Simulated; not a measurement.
**H_i (antibonding, by C) (−1) in a 108-atom cell of SiC (P6_3mc)**

One charge state (−1) of a hydrogen interstitial in SiC (P6_3mc), run in a cell of 108 host atoms with 1 H put in.

Method: plane-wave PAW DFT, r2SCAN; relaxation and single points of a defect supercell at fixed charge in a uniform background.

### 1. The structure

The cell holds 109 atoms: 54 Si, 54 C and 1 H. Its edges and angles: a = 9.236 Å, b = 9.236 Å, c = 15.108 Å, α = 90.0°, β = 90.0°, γ = 120.0°. It derives from SiC (space group P6_3mc). Nearest the centre at fractional (0.491, 0.509, 0.566): H109 at 0.00 Å, C59 at 1.10 Å, Si51 at 1.84 Å, Si101 at 1.84 Å, Si53 at 1.84 Å, C57 at 2.27 Å, C23 at 2.27 Å, C71 at 2.27 Å. The cell carries charge −1.

Known beforehand: the electronic dielectric constant, (7.09, 7.09, 7.35), and the static one, (10.43, 10.43, 10.95), computed on the host (DFPT, PBEsol, on the r2SCAN cell), and a cell off the functional's own equilibrium shifts the ionic part.

The cell's shortest repeat is 9.2 Å.

### 2. Geometry, r2SCAN

Each atom starts 0.05 Å or so off its site in a random direction: a symmetric start keeps its symmetry, and would miss off-centre moves and Jahn–Teller distortions. Forces are taken at one point at (¼, ¼, ¼). The cell holds 1 electron more than the neutral one, with a uniform background that keeps it neutral on the whole.

qm1.relax/input.yaml

```yaml
crystal:
  lattice:
    - [9.23599493, 0.0, 0.0]
    - [-4.61799746, 7.99860624, 0.0]
    - [0.0, 0.0, 15.1078644]
  atoms:
    - { symbol: Si, position: [0.11111111, 0.22222222, 0.8329854] }
    - { symbol: Si, position: [0.22222222, 0.11111111, 0.3329854] }
    - { symbol: Si, position: [0.22222222, 0.11111111, 0.66650102] }
[... 1 atom line left out ...]
    - { symbol: Si, position: [0.0, 0.0, 0.49972248] }
[... 3 atom lines left out ...]
    - { symbol: C, position: [0.11111111, 0.22222222, 0.70799668] }
[... 1 atom line left out ...]
    - { symbol: C, position: [0.22222222, 0.11111111, 0.54152848] }
[... 2 atom lines left out ...]
    - { symbol: Si, position: [0.22222222, 0.44444444, 0.3329854] }
    - { symbol: Si, position: [0.22222222, 0.44444444, 0.66650102] }
[... 1 atom line left out ...]
    - { symbol: Si, position: [0.0, 0.33333333, 0.49972248] }
[... 3 atom lines left out ...]
    - { symbol: C, position: [0.11111111, 0.55555556, 0.70799668] }
[... 1 atom line left out ...]
    - { symbol: C, position: [0.22222222, 0.44444444, 0.54152848] }
[... 3 atom lines left out ...]
    - { symbol: Si, position: [0.22222222, 0.77777778, 0.66650102] }
[... 1 atom line left out ...]
    - { symbol: Si, position: [0.0, 0.66666667, 0.49972248] }
[... 5 atom lines left out ...]
    - { symbol: C, position: [0.22222222, 0.77777778, 0.54152848] }
[... 1 atom line left out ...]
    - { symbol: Si, position: [0.44444444, 0.22222222, 0.8329854] }
[... 1 atom line left out ...]
    - { symbol: Si, position: [0.55555556, 0.11111111, 0.66650102] }
[... 1 atom line left out ...]
    - { symbol: Si, position: [0.33333333, 0.0, 0.49972248] }
[... 3 atom lines left out ...]
    - { symbol: C, position: [0.44444444, 0.22222222, 0.70799668] }
[... 1 atom line left out ...]
    - { symbol: C, position: [0.55555556, 0.11111111, 0.54152848] }
[... 1 atom line left out ...]
    - { symbol: Si, position: [0.44444444, 0.55555556, 0.8329854] }
    - { symbol: Si, position: [0.55555556, 0.44444444, 0.3329854] }
    - { symbol: Si, position: [0.55555556, 0.44444444, 0.66650102] }
[... 1 atom line left out ...]
    - { symbol: Si, position: [0.33333333, 0.33333333, 0.49972248] }
[... 2 atom lines left out ...]
    - { symbol: C, position: [0.33333333, 0.33333333, 0.37436694] }
    - { symbol: C, position: [0.44444444, 0.55555556, 0.70799668] }
[... 1 atom line left out ...]
    - { symbol: C, position: [0.55555556, 0.44444444, 0.54152848] }
[... 2 atom lines left out ...]
    - { symbol: Si, position: [0.55555556, 0.77777778, 0.3329854] }
    - { symbol: Si, position: [0.55555556, 0.77777778, 0.66650102] }
[... 1 atom line left out ...]
    - { symbol: Si, position: [0.33333333, 0.66666667, 0.49972248] }
[... 2 atom lines left out ...]
    - { symbol: C, position: [0.33333333, 0.66666667, 0.37436694] }
    - { symbol: C, position: [0.44444444, 0.88888889, 0.70799668] }
[... 1 atom line left out ...]
    - { symbol: C, position: [0.55555556, 0.77777778, 0.54152848] }
[... 5 atom lines left out ...]
    - { symbol: Si, position: [0.66666667, 0.0, 0.49972248] }
[... 7 atom lines left out ...]
    - { symbol: Si, position: [0.77777778, 0.55555556, 0.8329854] }
[... 1 atom line left out ...]
    - { symbol: Si, position: [0.88888889, 0.44444444, 0.66650102] }
[... 1 atom line left out ...]
    - { symbol: Si, position: [0.66666667, 0.33333333, 0.49972248] }
[... 2 atom lines left out ...]
    - { symbol: C, position: [0.66666667, 0.33333333, 0.37436694] }
    - { symbol: C, position: [0.77777778, 0.55555556, 0.70799668] }
[... 1 atom line left out ...]
    - { symbol: C, position: [0.88888889, 0.44444444, 0.54152848] }
[... 2 atom lines left out ...]
    - { symbol: Si, position: [0.88888889, 0.77777778, 0.3329854] }
    - { symbol: Si, position: [0.88888889, 0.77777778, 0.66650102] }
[... 1 atom line left out ...]
    - { symbol: Si, position: [0.66666667, 0.66666667, 0.49972248] }
[... 2 atom lines left out ...]
    - { symbol: C, position: [0.66666667, 0.66666667, 0.37436694] }
    - { symbol: C, position: [0.77777778, 0.88888889, 0.70799668] }
[... 1 atom line left out ...]
    - { symbol: C, position: [0.88888889, 0.77777778, 0.54152848] }
[... 1 atom line left out ...]
    - { symbol: H, position: [0.490717, 0.509283, 0.565909] }
  host:
    repeats: [3, 3, 1]
    atoms:
      - { symbol: Si, position: [0.33333333, 0.66666667, 0.8329854] }
      - { symbol: Si, position: [0.66666667, 0.33333333, 0.3329854] }
      # ... 10 more atoms of the perfect host
total_charge: -1
basis:
  ecutwfc: 500
  xc_grid: 2
hamiltonian:
  xc: r2scan
  pseudopotentials: { kind: paw, paw: { folder: soft_1 } }
kpoints:
  mp_grid: { grid: [1, 1, 1], shift: [0.25, 0.25, 0.25] }
scf:
  occupations: { method: fixed }
  max_iter: 60
output:
  forces: true
  charged_corrections:
    epsilon: [7.09, 7.09, 7.35]
    static_epsilon: [10.43, 10.43, 10.95]
    defect_position: [0.490717, 0.509283, 0.565909]
relax:
  f_tol: 0.02
  max_steps: 80
  random_displacement: { amplitude: 0.05, seed: 3824 }
checkpoint:
  write: "../qm1.relax.run"
  compress: false
  write_wavefunctions: true
  write_every: 100000
```

Started as:

```console
$ dft run input.yaml --threads 4 --pin off --max-ram 15073MiB --backend cpu --events-out ev --progress --plain --runs-dir out
```

Numbers of over 12 decimals in the logs are rounded to 6 here.

The log of the run:

```text
[... repeated set-up lines and file paths are left out, and long positions are rounded to six places ...]
Engine: dft, aarch64-unknown-linux-gnu
Pseudopotentials: kind: paw
Pseudopotential: Si, paw, valence charge 4, recommended cutoff 500 eV (meta_gga), soft_1/Si.paw
Pseudopotential: C, paw, valence charge 4, recommended cutoff 500 eV (meta_gga), soft_1/C.paw
Pseudopotential: H, paw, valence charge 1, recommended cutoff 500 eV (meta_gga), soft_1/H.paw
Functional definition: r2SCAN
  parameter k0 = 0.174
  parameter k1 = 0.065
  parameter a1 = 4.9479
  exchange = r2scan_x(k0 = k0, k1 = k1, a1 = a1)
  correlation = r2scan_c
Crystal: 109 atoms, lattice volume = 1116.095 Å³
Basis set: ecut = 500 eV, 28399 PW (Γ), exchange–correlation on 144×144×240 points (8 copies of the dense FFT grid, shifted against one another)
Bands: 326, of which v1, the nominal top of the filled ones, is band 217 counted from 1 (216 counted from 0)
Symmetry: 1 space group operations
k-points: 1
Non-local potential: Si, projectors of the file, l = 0: 2, l = 1: 2, l = 2: 1
Non-local potential: C, projectors of the file, l = 0: 2, l = 1: 2, l = 2: 1
Non-local potential: H, projectors of the file, l = 0: 2, l = 1: 1
PAW form: soft (Blöchl's): semilocal exchange-correlation on the pseudo side does not see the compensation charge
PAW frozen core: Si, regenerated for the run's functional (the file was generated under x = pbe(κ = 0.804, μ = 0.219515), c = pbe(β = 0.066725))
PAW frozen core: C, regenerated for the run's functional (the file was generated under x = pbe(κ = 0.804, μ = 0.219515), c = pbe(β = 0.066725))
PAW one-centre angular grid: Si, 302 points (default); XC on 160 Gauss nodes
PAW one-centre angular grid: C, 302 points (default); XC on 219 of its mesh's 2255 points in the sphere
PAW one-centre angular grid: H, 302 points (default); XC on 160 Gauss nodes
Initial density: superposition of atomic densities (chi_scale 0.1, normalization cell, long waves kept (reshape's long-wave potential 0.03 eV rms))
Initial wavefunctions: pseudopotential atomic-orbital guess
Functional: x = r2scan, c = r2scan; τ floored in thin density (d = 2e-4 eV/Å³)
SCF iter   1: F=—  HF=-48188.824154 eV  |F-HF|=—  |Δ(HF+E_count)|=         —  Δρ=1.31e-1  dr2=2.36e2  dr2_τ=2.74e1  ethr=3.10e-3  ⟨swp⟩=5.0  Hψ=1117  notcnv=0  defer=105
preconditioner: auto → Resta (q_TF=auto, 2.331 Å⁻¹)  ε∞=3.9  [insulator: Δε(μ)=0.072 eV  Ē_g=13.690 eV  n_scr=244 (ndim 8)  ℏωp=23.2 eV  f_vac=0.000  ε∞_Penn≈3.9]
SCF iter   2: F=—  HF=-48130.518071 eV  |F-HF|=—  |Δ(HF+E_count)|=    5.83e1  Δρ=4.84e-2  dr2=2.44e1  dr2_τ=2.67e0  ethr=3.10e-3  ⟨swp⟩=3.0  Hψ=678  notcnv=0  defer=105
SCF iter   3: F=—  HF=-48131.907947 eV  |F-HF|=—  |Δ(HF+E_count)|=    1.39e0  Δρ=1.85e-2  dr2=2.99e0  dr2_τ=8.31e-2  ethr=3.10e-3  ⟨swp⟩=2.0  Hψ=502  notcnv=0  defer=105
SCF iter   4: F=—  HF=-48132.880735 eV  |F-HF|=—  |Δ(HF+E_count)|=   9.73e-1  Δρ=4.77e-3  dr2=4.38e0  dr2_τ=1.48e-2  ethr=6.89e-4  ⟨swp⟩=5.0  Hψ=346  notcnv=0  defer=107
SCF iter   5: F=—  HF=-48132.381508 eV  |F-HF|=—  |Δ(HF+E_count)|=   4.99e-1  Δρ=1.66e-3  dr2=2.05e-1  dr2_τ=1.40e-3  ethr=6.89e-4  ⟨swp⟩=3.0  Hψ=342  notcnv=0  defer=106
SCF iter   6: F=—  HF=-48132.384745 eV  |F-HF|=—  |Δ(HF+E_count)|=   3.24e-3  Δρ=9.57e-4  dr2=2.04e-1  dr2_τ=3.73e-4  ethr=4.72e-5  ⟨swp⟩=4.0  Hψ=339  notcnv=0  defer=107
SCF iter   7: F=—  HF=-48132.374043 eV  |F-HF|=—  |Δ(HF+E_count)|=   1.07e-2  Δρ=4.32e-4  dr2=3.30e-2  dr2_τ=4.89e-5  ethr=4.70e-5  ⟨swp⟩=2.0  Hψ=222  notcnv=0  defer=107
SCF iter   8: F=—  HF=-48132.371872 eV  |F-HF|=—  |Δ(HF+E_count)|=   2.17e-3  Δρ=1.59e-4  dr2=1.79e-3  dr2_τ=9.89e-6  ethr=7.61e-6  ⟨swp⟩=3.0  Hψ=348  notcnv=0  defer=107
SCF iter   9: F=—  HF=-48132.371374 eV  |F-HF|=—  |Δ(HF+E_count)|=   4.98e-4  Δρ=6.14e-5  dr2=4.13e-4  dr2_τ=1.01e-6  ethr=4.12e-7  ⟨swp⟩=2.0  Hψ=327  notcnv=0  defer=107
SCF iter  10: F=-48132.371338 eV  HF=-48132.371344 eV  |F-HF|=5.47e-6  |Δ(HF+E_count)|=   3.02e-5  Δρ=1.40e-5  dr2=6.60e-6  dr2_τ=2.87e-7  ethr=2.30e-9  ⟨swp⟩=4.0  Hψ=1310  notcnv=0
SCF 1 converged in 10 iterations: F = -48132.371338 eV  dr2 = 6.60e-6
  greatest PAW one-centre occupation: 0.673 electrons in one spin orbital (limit 2), on the C atom at site 58 (counted from 0), in its partial waves of l = 0
relax step   1: F+E_penalty+E_count = -48132.37133845 eV  Δ(F+E_penalty+E_count) = +0.000e0 eV  max|allowed force component| = 3.665e0 eV/Å  Δτ_max = 0.0000 Å  (10 SCF iters, dr2 threshold 1.00e-5 eV, accepted)
[... the SCF cycles and remarks between the steps are left out from here to the last step ...]
relax step   2: F+E_penalty+E_count = -48135.46644239 eV  Δ(F+E_penalty+E_count) = -3.095e0 eV  max|allowed force component| = 1.550e0 eV/Å  Δτ_max = 0.1042 Å  (7 SCF iters, dr2 threshold 1.00e-4 eV, accepted)
relax step   3: F+E_penalty+E_count = -48136.07371586 eV  Δ(F+E_penalty+E_count) = -6.073e-1 eV  max|allowed force component| = 4.050e0 eV/Å  Δτ_max = 0.2000 Å  (6 SCF iters, dr2 threshold 1.00e-4 eV, accepted)
relax step   4: F+E_penalty+E_count = -48136.40937434 eV  Δ(F+E_penalty+E_count) = -3.357e-1 eV  max|allowed force component| = 3.892e-1 eV/Å  Δτ_max = 0.1043 Å  (6 SCF iters, dr2 threshold 1.00e-4 eV, accepted)
relax step   5: F+E_penalty+E_count = -48136.42598067 eV  Δ(F+E_penalty+E_count) = -1.661e-2 eV  max|allowed force component| = 4.092e-1 eV/Å  Δτ_max = 0.0897 Å  (5 SCF iters, dr2 threshold 9.47e-6 eV, accepted)
relax step   6: F+E_penalty+E_count = -48136.42924544 eV  Δ(F+E_penalty+E_count) = -3.265e-3 eV  max|allowed force component| = 5.706e-1 eV/Å  Δτ_max = 0.1979 Å  (6 SCF iters, dr2 threshold 1.05e-5 eV, accepted)
relax step   7: F+E_penalty+E_count = -48136.49498930 eV  Δ(F+E_penalty+E_count) = -6.574e-2 eV  max|allowed force component| = 3.994e-1 eV/Å  Δτ_max = 0.2000 Å  (5 SCF iters, dr2 threshold 1.00e-4 eV, accepted)
relax step   8: F+E_penalty+E_count = -48136.57204484 eV  Δ(F+E_penalty+E_count) = -7.706e-2 eV  max|allowed force component| = 6.705e-1 eV/Å  Δτ_max = 0.1735 Å  (5 SCF iters, dr2 threshold 7.82e-5 eV, accepted)
relax step   9: F+E_penalty+E_count = -48136.66626890 eV  Δ(F+E_penalty+E_count) = -9.422e-2 eV  max|allowed force component| = 1.430e0 eV/Å  Δτ_max = 0.1939 Å  (5 SCF iters, dr2 threshold 1.00e-4 eV, accepted)
relax step  10: F+E_penalty+E_count = -48136.81026942 eV  Δ(F+E_penalty+E_count) = -1.440e-1 eV  max|allowed force component| = 2.159e0 eV/Å  Δτ_max = 0.1982 Å  (5 SCF iters, dr2 threshold 1.00e-4 eV, accepted)
relax step  11: F+E_penalty+E_count = -48136.90768420 eV  Δ(F+E_penalty+E_count) = -9.741e-2 eV  max|allowed force component| = 2.317e0 eV/Å  Δτ_max = 0.1450 Å  (5 SCF iters, dr2 threshold 1.00e-4 eV, accepted)
relax step  12: F+E_penalty+E_count = -48137.04716406 eV  Δ(F+E_penalty+E_count) = -1.395e-1 eV  max|allowed force component| = 5.409e-1 eV/Å  Δτ_max = 0.1539 Å  (5 SCF iters, dr2 threshold 1.00e-4 eV, accepted)
relax step  13: F+E_penalty+E_count = -48137.05021512 eV  Δ(F+E_penalty+E_count) = -3.051e-3 eV  max|allowed force component| = 2.654e-1 eV/Å  Δτ_max = 0.0339 Å  (5 SCF iters, dr2 threshold 1.83e-5 eV, accepted)
relax step  14: F+E_penalty+E_count = -48137.06592656 eV  Δ(F+E_penalty+E_count) = -1.571e-2 eV  max|allowed force component| = 5.229e-2 eV/Å  Δτ_max = 0.0111 Å  (5 SCF iters, dr2 threshold 4.40e-6 eV, accepted)
relax step  15: F+E_penalty+E_count = -48137.06621273 eV  Δ(F+E_penalty+E_count) = -2.862e-4 eV  max|allowed force component| = 2.979e-2 eV/Å  Δτ_max = 0.0057 Å  (5 SCF iters, accepted)
SCF iter   1: F=—  HF=-48137.066737 eV  |F-HF|=—  |Δ(HF+E_count)|=         —  Δρ=6.85e-5  dr2=1.01e-4  dr2_τ=3.09e-5  ethr=1.95e-7  ⟨swp⟩=5.0  Hψ=620  notcnv=0  defer=107
SCF iter   2: F=—  HF=-48137.066733 eV  |F-HF|=—  |Δ(HF+E_count)|=   3.85e-6  Δρ=3.37e-5  dr2=1.11e-5  dr2_τ=2.47e-7  ethr=2.32e-8  ⟨swp⟩=2.0  Hψ=367  notcnv=0  defer=105
SCF iter   3: F=—  HF=-48137.066285 eV  |F-HF|=—  |Δ(HF+E_count)|=   4.48e-4  Δρ=1.27e-5  dr2=1.56e-6  dr2_τ=4.76e-8  ethr=2.57e-9  ⟨swp⟩=2.0  Hψ=385  notcnv=0  defer=104
SCF iter   4: F=-48137.066285 eV  HF=-48137.066285 eV  |F-HF|=8.75e-9  |Δ(HF+E_count)|=   2.20e-8  Δρ=2.51e-6  dr2=5.45e-8  dr2_τ=3.22e-9  ethr=2.30e-11  ⟨swp⟩=4.0  Hψ=1200  notcnv=0
SCF 16 converged in 4 iterations: F = -48137.066285 eV  dr2 = 5.45e-8
relax step  16: F+E_penalty+E_count = -48137.06628488 eV  Δ(F+E_penalty+E_count) = -7.216e-5 eV  max|allowed force component| = 3.813e-3 eV/Å  Δτ_max = 0.0022 Å  (4 SCF iters, accepted)
NSCF: frozen V_eff on 1 k-points
the band table was solved once a step of the walk had ended and its energy, with any forces and stress, was formed, with the checks that follow a solve (1720 applications of the Hamiltonian). They found nothing against the state; [...]
iter 1 solved again at ethr=1.25e-11 eV; its pass at ethr=3.10e-3 eV (dr2=5.44e-8 eV) is discarded
SCF iter   1: F=—  HF=-48137.066285 eV  |F-HF|=—  |Δ(HF+E_count)|=         —  Δρ=2.51e-6  dr2=5.45e-8  dr2_τ=3.22e-9  ethr=1.25e-11  ⟨swp⟩=1.0  Hψ=905  notcnv=0
SCF iter   2: F=-48137.066285 eV  HF=-48137.066285 eV  |F-HF|=6.70e-9  |Δ(HF+E_count)|=   1.22e-8  Δρ=1.50e-6  dr2=1.72e-8  dr2_τ=3.44e-10  ethr=1.25e-11  ⟨swp⟩=4.0  Hψ=731  notcnv=0
SCF 17 converged in 2 iterations: F = -48137.066285 eV  dr2 = 1.72e-8
NSCF: frozen V_eff on 1 k-points
the band table was solved once a step of the walk had ended and its energy, with any forces and stress, was formed, with the checks that follow a solve (1060 applications of the Hamiltonian). They found nothing against the state; [...]
SCF converged after 2 iterations
Free energy (F): -48137.066285 eV
Harris-Foulkes:  -48137.066285 eV  (|F-HF|=6.70e-9)
Internal energy: -48137.066285 eV  (E = F + TS)
E sigma→0 (E₀):  -48137.066285 eV
Fermi energy:    11.521461 eV
--- Per-component energies (eV) ---
  E_band       = 1374.877082
  E_kinetic    = 7255.675821
  E_local      = -5161.907999  (includes V_loc(G=0)·N_el)
  E_nonlocal   = 2386.275315
  E_hartree    = 1750.967390
  E_xc         = -5502.723530
  E_vxc        = -6397.769537  (∫ρ·V_xc dr)
  E_paw        = -33476.834354  (= ΣΔE_a)
  E_vpaw       = -507.464798  (= ΣTr[D̂ρ^β])
  E_aug_tail   = 0.000708  (compensation charges beyond the density's cutoff)
  E_vtau       = 298.132798  (kinetic-family band-sum trace: ∫τ·v_τ [+ j·A + Jᵃ·Aᵃ] dr)
  E_ewald      = -15383.054460
  E_core_change = -5.465177  (= ΣΔE_core)
  E_smearing   = -0.000000  (= −TS)
  E_closure    = -0.000000  (closes the sum)
  E_deformation_potential = -18.109043  (in the stress; not in F)
  Σ components = -48137.066285   (vs F -48137.066285, Δ=0.00e0)
--- Forces (eV/Å), atoms counted from 1 ---
  atom   1  Si    -0.00044548     0.00003064    -0.00086449
  atom   2  Si     0.00044079    -0.00008100    -0.00067358
  [... 12 atoms left out ...]
  atom  15  Si     0.00017234    -0.00048725    -0.00084954
  [... 7 atoms left out ...]
  atom  23  C      0.00022936     0.00019367    -0.00045220
  [... 27 atoms left out ...]
  atom  51  Si    -0.00025103     0.00045055    -0.00219270
  [... 1 atom left out ...]
  atom  53  Si     0.00010173    -0.00029984    -0.00087690
  [... 3 atoms left out ...]
  atom  57  C     -0.00008617     0.00005097    -0.00044995
  [... 1 atom left out ...]
  atom  59  C      0.00284171    -0.00383844     0.00240141
  [... 3 atoms left out ...]
  atom  63  Si    -0.00008572    -0.00006830    -0.00041879
  [... 7 atoms left out ...]
  atom  71  C     -0.00062873    -0.00034173    -0.00061306
  [... 29 atoms left out ...]
  atom 101  Si     0.00110942    -0.00019339    -0.00026132
  [... 7 atoms left out ...]
  atom 109  H     -0.00270558     0.00251091    -0.00328493
  max |Σ_I F_I| component: 7.15e-2 eV/Å
--- Charged-cell corrections in eV (Makov–Payne, q = -1.000 e, ε = [10.430, 10.430, 10.950]) ---
  F (periodic)     = -48137.066285  (uncorrected; the corrections below are reported, never added to it)
  E_corr1          = +0.166523  (monopole, q²α_M/2ε̄L, of the cell on which ε is isotropic)
  F Makov-Payne    = -48136.899762  (F + E_corr1; no measured alignment; for a localised charge, not one spread in a band: unchecked)
  no potential alignment in this run, which stands beside a crystal: run the host's input off dft write-host-input, and read the two finished runs by dft place-levels (neither reads a slab, a wire or a sheet, whose cell leaves a vacuum)
--- Band table (eV) ---
  k-point 0: bands = ["-6.4912", "-6.1935", "-6.0094", "-5.9947", [... 318 left out ...] "18.1416", "18.1516", "18.1942", "18.2137"]
--- Relaxed structure (16 steps of the walk, 16 accepted, 0 SCFs on fresh bases) ---
  F+E_penalty+E_count = -48137.06628488 eV   max|allowed force component| = 3.813e-3 eV/Å
  atoms:
    - { symbol: Si, position: [0.109594, 0.218811, 0.833265] }
    - { symbol: Si, position: [0.221906, 0.112863, 0.332848] }
    [... 12 atoms left out ...]
    - { symbol: Si, position: [0.220105, 0.441323, 0.666582] }
    [... 7 atoms left out ...]
    - { symbol: C, position: [0.221567, 0.442961, 0.541457] }
    [... 27 atoms left out ...]
    - { symbol: Si, position: [0.549802, 0.434634, 0.670784] }
    [... 1 atom left out ...]
    - { symbol: Si, position: [0.325898, 0.326493, 0.500683] }
    [... 3 atoms left out ...]
    - { symbol: C, position: [0.442053, 0.550660, 0.709253] }
    [... 1 atom left out ...]
    - { symbol: C, position: [0.539606, 0.415014, 0.548278] }
    [... 3 atoms left out ...]
    - { symbol: Si, position: [0.552007, 0.773666, 0.667421] }
    [... 7 atoms left out ...]
    - { symbol: C, position: [0.547881, 0.777889, 0.545363] }
    [... 29 atoms left out ...]
    - { symbol: Si, position: [0.709882, 0.756659, 0.484509] }
    [... 7 atoms left out ...]
    - { symbol: H, position: [0.608486, 0.545927, 0.529849] }
```

Run time: 6.4 min. Hardware: 4 threads of Arm Neoverse V2, shared host; peak memory 3 GiB; 25 min of CPU time.

Relaxation path:

| step | energy less that of the first step (eV) | largest force component (eV/Å) |
| --- | --- | --- |
| 1 | 0.0000 | 3.6652 |
| 2 | -3.0951 | 1.5496 |
| 3 | -3.7024 | 4.0504 |
| 4 | -4.0380 | 0.3892 |
| 5 | -4.0546 | 0.4092 |
| 6 | -4.0579 | 0.5706 |
| 7 | -4.1237 | 0.3994 |
| 8 | -4.2007 | 0.6705 |
| 9 | -4.2949 | 1.4297 |
| 10 | -4.4389 | 2.1593 |
| 11 | -4.5363 | 2.3172 |
| 12 | -4.6758 | 0.5409 |
| 13 | -4.6789 | 0.2654 |
| 14 | -4.6946 | 0.0523 |
| 15 | -4.6949 | 0.0298 |
| 16 | -4.6949 | 0.0038 |

The atoms that moved most (Å, from the sites as typed, ahead of the random displacement, the mean shift of all atoms taken out):

| atom | dx | dy | dz | length |
| --- | --- | --- | --- | --- |
| H109 | 0.921 | 0.299 | -0.546 | 1.112 |
| Si101 | -0.014 | 0.725 | -0.231 | 0.762 |
| C59 | -0.009 | -0.230 | 0.101 | 0.251 |
| Si51 | -0.005 | -0.073 | 0.063 | 0.097 |
| C71 | -0.069 | 0.007 | 0.056 | 0.089 |
| C83 | -0.015 | 0.058 | 0.048 | 0.077 |
| C104 | -0.018 | 0.047 | -0.058 | 0.077 |
| Si5 | -0.075 | -0.007 | -0.010 | 0.076 |

The largest force component ends at 0.0038 eV/Å, within the tolerance of 0.02 eV/Å. The energy fell by 4.69 eV, counted from the randomly displaced start.

Neighbours of H109 at the end:

| atom | distance (Å) |
| --- | --- |
| C59 | 1.084 |
| Si101 | 1.820 |
| Si51 | 2.308 |
| Si89 | 2.370 |
| Si53 | 2.413 |
| C107 | 2.438 |
| C71 | 2.481 |
| C104 | 2.608 |

Among the bonds that opened: Si101–C59 1.89 to 2.90 Å.

Among the atoms that came to bonding distance: Si101–Si5 2.44 Å (from 3.08); Si101–Si77 2.45 Å (from 3.08).

(Part 1 of 2 ends here.)

[Logs are printed without paths, hosts, clocks, repeated set-up lines and the standing remarks that a program may print on its own settings, such as how far it seeks lower states.]

[Hosts, paths, dates, database ids (printed as entryN), source tags and the programs' standing remarks are cut or masked in the printed files.]

[A defect's name tells the site on which it was built; relaxed atoms can leave that site.]

[For some hosts the program warned that the k-mesh of the response run may be too coarse for force constants and the static dielectric constant; such warnings are not shown here.]
